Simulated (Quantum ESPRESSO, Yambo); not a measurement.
# TlBr (Pm-3m): one start, several treatments of the self-energy, part 2 of 2

Wanted: the gap of TlBr (Pm-3m) under several approximations.

Quantum ESPRESSO 7.5 and Yambo 5.3.0; PBE and many-body steps on it, plane waves. Known limits of the many-body steps: not at the basis limit; exchange with frozen shells missing; no spin-orbit coupling; coarse k mesh.

So far. Step 2 (Empty states on the mesh, 4×4×4 mesh, 414 bands): On this mesh the gap is 1.863 eV. Step 4 (G0W0, Godby-Needs plasmon pole): The gap on the mesh goes from 1.86 eV to 2.84 eV, a correction of +0.98 eV.

## 5. One-shot COHSEX

This step: one-shot COHSEX on PBE, plane waves, norm-conserving pseudopotentials.

Input file gw4.in:

```
HF_and_locXC
gw0
dyson
cohsex
em1s
rim_cut
RandQpts= 1000000
RandGvec= 1 RL
EXXRLvcs= 54 Ry
VXCRLvcs= 216 Ry
Chimod= "HARTREE"
% BndsRnXs
 1 | 175 |
%
NGsBlkXs= 10.5 Ry
% LongDrXs
 1 | 1 | 1 |
%
% GbndRnge
 1 | 175 |
%
DysSolver= "n"
ExtendOut
% QPkrange
 3 | 3 | 9 | 12 |
 1 | 1 | 9 | 12 |
%
```

Launch:

```console
OMP_NUM_THREADS=1 mpirun -n 4 yambo -F gw4.in -J gw4 -C gw4 > gw4.log
```

Log:

```text
 Yambo, version 5.3.0

 [02] CORE Variables Setup
 =========================

  [... cell, symmetries and grids as in the set-up ...]

  [02.05] Energies & Occupations
  ==============================

  [X] === General ===
  [X] Electronic Temperature                        :  0.000000  0.000000 [eV K]
  [X] Bosonic    Temperature                        :  0.000000  0.000000 [eV K]
  [X] Finite Temperature mode                       : no
  [X] El. density                                   :  0.31723E+24 [cm-3]
  [X] Fermi Level                                   :  5.326677 [eV]

  [X] === Gaps and Widths ===
  [X] Conduction Band Min                           :  1.863174 [eV]
  [X] Valence Band Max                              :  0.000000 [eV]
  [X] Filled Bands                                  :  10
  [X] Empty Bands                                   :    11   414
  [X] Direct Gap                                    :  1.863174 [eV]
  [X] Direct Gap localized at k                     :  3
  [X] Indirect Gap                                  :  1.863174 [eV]
  [X] Indirect Gap between kpts                     :  3  3
  [X] Last valence band width                       :  1.915183 [eV]
  [X] 1st conduction band width                     :  5.157283 [eV]

 [03] Transferred momenta grid and indexing
 ==========================================

 IBZ Q-points                                      :  10
 BZ  Q-points                                      :   64

 K/Q-points units:
 rlu = crystal or reduced units; cc = cartesian coordinates; iku = interal k-units

 Q [ 1]         [rlu]:  0.000000  0.000000  0.000000
 Q [ 2]         [rlu]:  0.000000  0.000000  0.250000
 Q [ 3]         [rlu]:  0.000000  0.000000 -0.500000
[...]
[xc] Functional : Perdew, Burke & Ernzerhof(X)+Perdew, Burke & Ernzerhof(C)
 [xc] LIBXC used to calculate xc functional
  PP Number of Atomic Species                      :  2
  NLCC RL compoments                               :  22887
  PP Number of Atomic Species                      :  2
  NLCC RL compoments                               :  22887

 [xc] E_xc :  -9.261713 [Ha]
      E_xc :  -18.52343 [Ry]

  Local XC kind (lXC) : Perdew, Burke & Ernzerhof(X)+Perdew, Burke & Ernzerhof(C)
  Non-Local XC kind (nlXC) : Hartree-Fock

  Corrections @ K [1] :  [eV]
 <9|nlXC|9> = -16.00625 -0.48839E-17 <9|lXC|9> = -12.37928 -0.94408E-16
 <10|nlXC|10> = -16.00609  0.71274E-17 <10|lXC|10> = -12.37928  0.000000
 <11|nlXC|11> = -3.671620  0.82725E-18 <11|lXC|11> = -8.095843  0.23602E-16
[...]
Corrections @ K [3] :  [eV]
[...]
<11|nlXC|11> = -5.861736 -0.79236E-19 <11|lXC|11> = -8.630644  0.47204E-16
 <12|nlXC|12> = -5.882919 -0.86902E-18 <12|lXC|12> = -9.444452 -0.28323E-15

 [08] Dyson equation: Newton solver
 ==================================

 [Newton] Sc step       :  0.100000 [eV]
 [Newton] Sc steps      :  1

  [08.01] G0W0 (COHSEX)
  =====================

  [  GW  ] Bands range     :   1  12

  QP @ state[ 1 ] K range:  1  1
  QP @ state[ 1 ] b range:   9  12
  QP @ state[ 2 ] K range:  3  3
  QP @ state[ 2 ] b range:   9  12

   Sc Empty Bands                                   : no
   Sc bands terminator                              : no
   Sx RL components                                 :  2945

   QP @ state[ 1 ] K range                          :  1  1
   QP @ state[ 1 ] b range                          :   9  12
   QP @ state[ 2 ] K range                          :  3  3
   QP @ state[ 2 ] b range                          :   9  12
   GF WF`s kind                                     : Perdew, Burke & Ernzerhof(X)+Perdew, Burke & Ernzerhof(C)
   Xs energies kind                                 : Perdew, Burke & Ernzerhof(X)+Perdew, Burke & Ernzerhof(C)
   Xs WF`s kind                                     : Perdew, Burke & Ernzerhof(X)+Perdew, Burke & Ernzerhof(C)

 [11] Game Over & Game summary
```

Numbers from this step:

| Quantity | Value |
| --- | --- |
| quasiparticle gap on the points computed | 3.987 eV |
| starting gap on the mesh | 1.863 eV |
| k of the valence top | 0, 0, -0.5 |
| k of the conduction bottom | 0, 0, -0.5 |
| least direct quasiparticle gap on the computed points | 3.987 eV |
| Z at the valence top | 1 |
| Z at the conduction bottom | 1 |

Against G0W0 in Yambo (4×4×4 mesh, 175 bands, screening to 142.9 eV, Godby-Needs plasmon pole), the gap moves by +1.143 eV.

## 6. One-shot Hartree-Fock

This step: one-shot Hartree-Fock on PBE, plane waves, norm-conserving pseudopotentials.

Input file gw5.in:

```
HF_and_locXC
rim_cut
RandQpts= 1000000
RandGvec= 1 RL
EXXRLvcs= 54 Ry
VXCRLvcs= 216 Ry
% QPkrange
 3 | 3 | 9 | 12 |
 1 | 1 | 9 | 12 |
%
```

Launch:

```console
OMP_NUM_THREADS=1 mpirun -n 4 yambo -F gw5.in -J gw5 -C gw5 > gw5.log
```

Log:

```text
 Yambo, version 5.3.0

 [02] CORE Variables Setup
 =========================

  [... cell, symmetries and grids as in the set-up ...]

  [02.05] Energies & Occupations
  ==============================

  [X] === General ===
  [X] Electronic Temperature                        :  0.000000  0.000000 [eV K]
  [X] Bosonic    Temperature                        :  0.000000  0.000000 [eV K]
  [X] Finite Temperature mode                       : no
  [X] El. density                                   :  0.31723E+24 [cm-3]
[...]
[xc] E_xc :  -9.261713 [Ha]
      E_xc :  -18.52343 [Ry]

  Local XC kind (lXC) : Perdew, Burke & Ernzerhof(X)+Perdew, Burke & Ernzerhof(C)
  Non-Local XC kind (nlXC) : Hartree-Fock

  Corrections @ K [1] :  [eV]
 <9|nlXC|9> = -16.00625 -0.48839E-17 <9|lXC|9> = -12.37928 -0.94408E-16
 <10|nlXC|10> = -16.00609  0.71274E-17 <10|lXC|10> = -12.37928  0.000000
 <11|nlXC|11> = -3.671620  0.82725E-18 <11|lXC|11> = -8.095843  0.23602E-16
[...]
Corrections @ K [3] :  [eV]
[...]
<11|nlXC|11> = -5.861736 -0.79236E-19 <11|lXC|11> = -8.630644  0.47204E-16
 <12|nlXC|12> = -5.882919 -0.86902E-18 <12|lXC|12> = -9.444452 -0.28323E-15

 [08] Game Over & Game summary
```

This step gave:

```yaml
quasiparticle_gap_on_the_mesh: 6.972 eV
starting_gap_on_the_mesh: 1.863 eV
k_of_the_valence_top: 0, 0, -0.5
k_of_the_conduction_bottom: 0, 0, -0.5
least_direct_quasiparticle_gap_on_the_computed_points: 6.972 eV
```

Against G0W0 in Yambo (4×4×4 mesh, 175 bands, screening to 142.9 eV, Godby-Needs plasmon pole), the gap moves by +4.128 eV.

## 7. The runs together

```tsv
run	mesh	bands	screening cutoff (eV)	DFT gap (eV)	gap on the mesh (eV)	direct (eV)
G0W0, Godby-Needs plasmon pole	4×4×4	175	142.9	1.863	2.844	2.844
one-shot COHSEX	4×4×4	175	142.9	1.863	3.987	3.987
one-shot Hartree-Fock	4×4×4	-	-	1.863	6.972	6.972
```

## 8. What came out

| Quantity | Value |
| --- | --- |
| G0W0, Godby-Needs plasmon pole | 2.844 eV |
| one-shot COHSEX | 3.987 eV |
| one-shot Hartree-Fock | 6.972 eV |
| known limits | not at the basis limit; exchange with frozen shells missing; no spin-orbit coupling; coarse k mesh |

In words: One-shot COHSEX: +1.143 eV against G0W0, Godby-Needs plasmon pole. One-shot Hartree-Fock: +4.128 eV against G0W0, Godby-Needs plasmon pole. Bare exchange alone opens the gap to 6.97 eV; against G0W0, correlation takes back 4.13 eV. Static COHSEX lies above G0W0: it lacks the factor Z and overstates the Coulomb hole of the filled states. Bands and cutoff are finite, so the gap is not at the basis limit. The miss can reach some tenths of an eV and take either sign; the mesh is an error of its own. The 4×4×4 mesh is coarse for this cell, which bears on the long-range parts of exchange and screening. Where an edge is built on 6p states of lead, bismuth or thallium, scalar-relativistic gaps usually stand too wide, by a few tenths to over one eV. The norm-conserving file of at least one element keeps a d shell over frozen s and p shells of the same row. Exchange with those shells is missing from the self-energy, an error of 0.3 to 0.9 eV in cases checked, whose sign depends on which edge lies on those atoms. The many-body steps are scalar-relativistic: spin-orbit coupling is not in them.

[Paths, hosts, dates, memory and timing lines, banners, echoed tables and standing remarks are left out of the program output.]

[Logs are printed without paths, hosts, clocks, repeated set-up lines and the standing remarks that a program may print on its own settings, such as how far it seeks lower states.]

[Runs of the session that timed out or met a known fault of the program may be left out.]

[Hosts, paths, dates, database ids (printed as entryN), source tags and the programs' standing remarks are cut or masked in the printed files.]
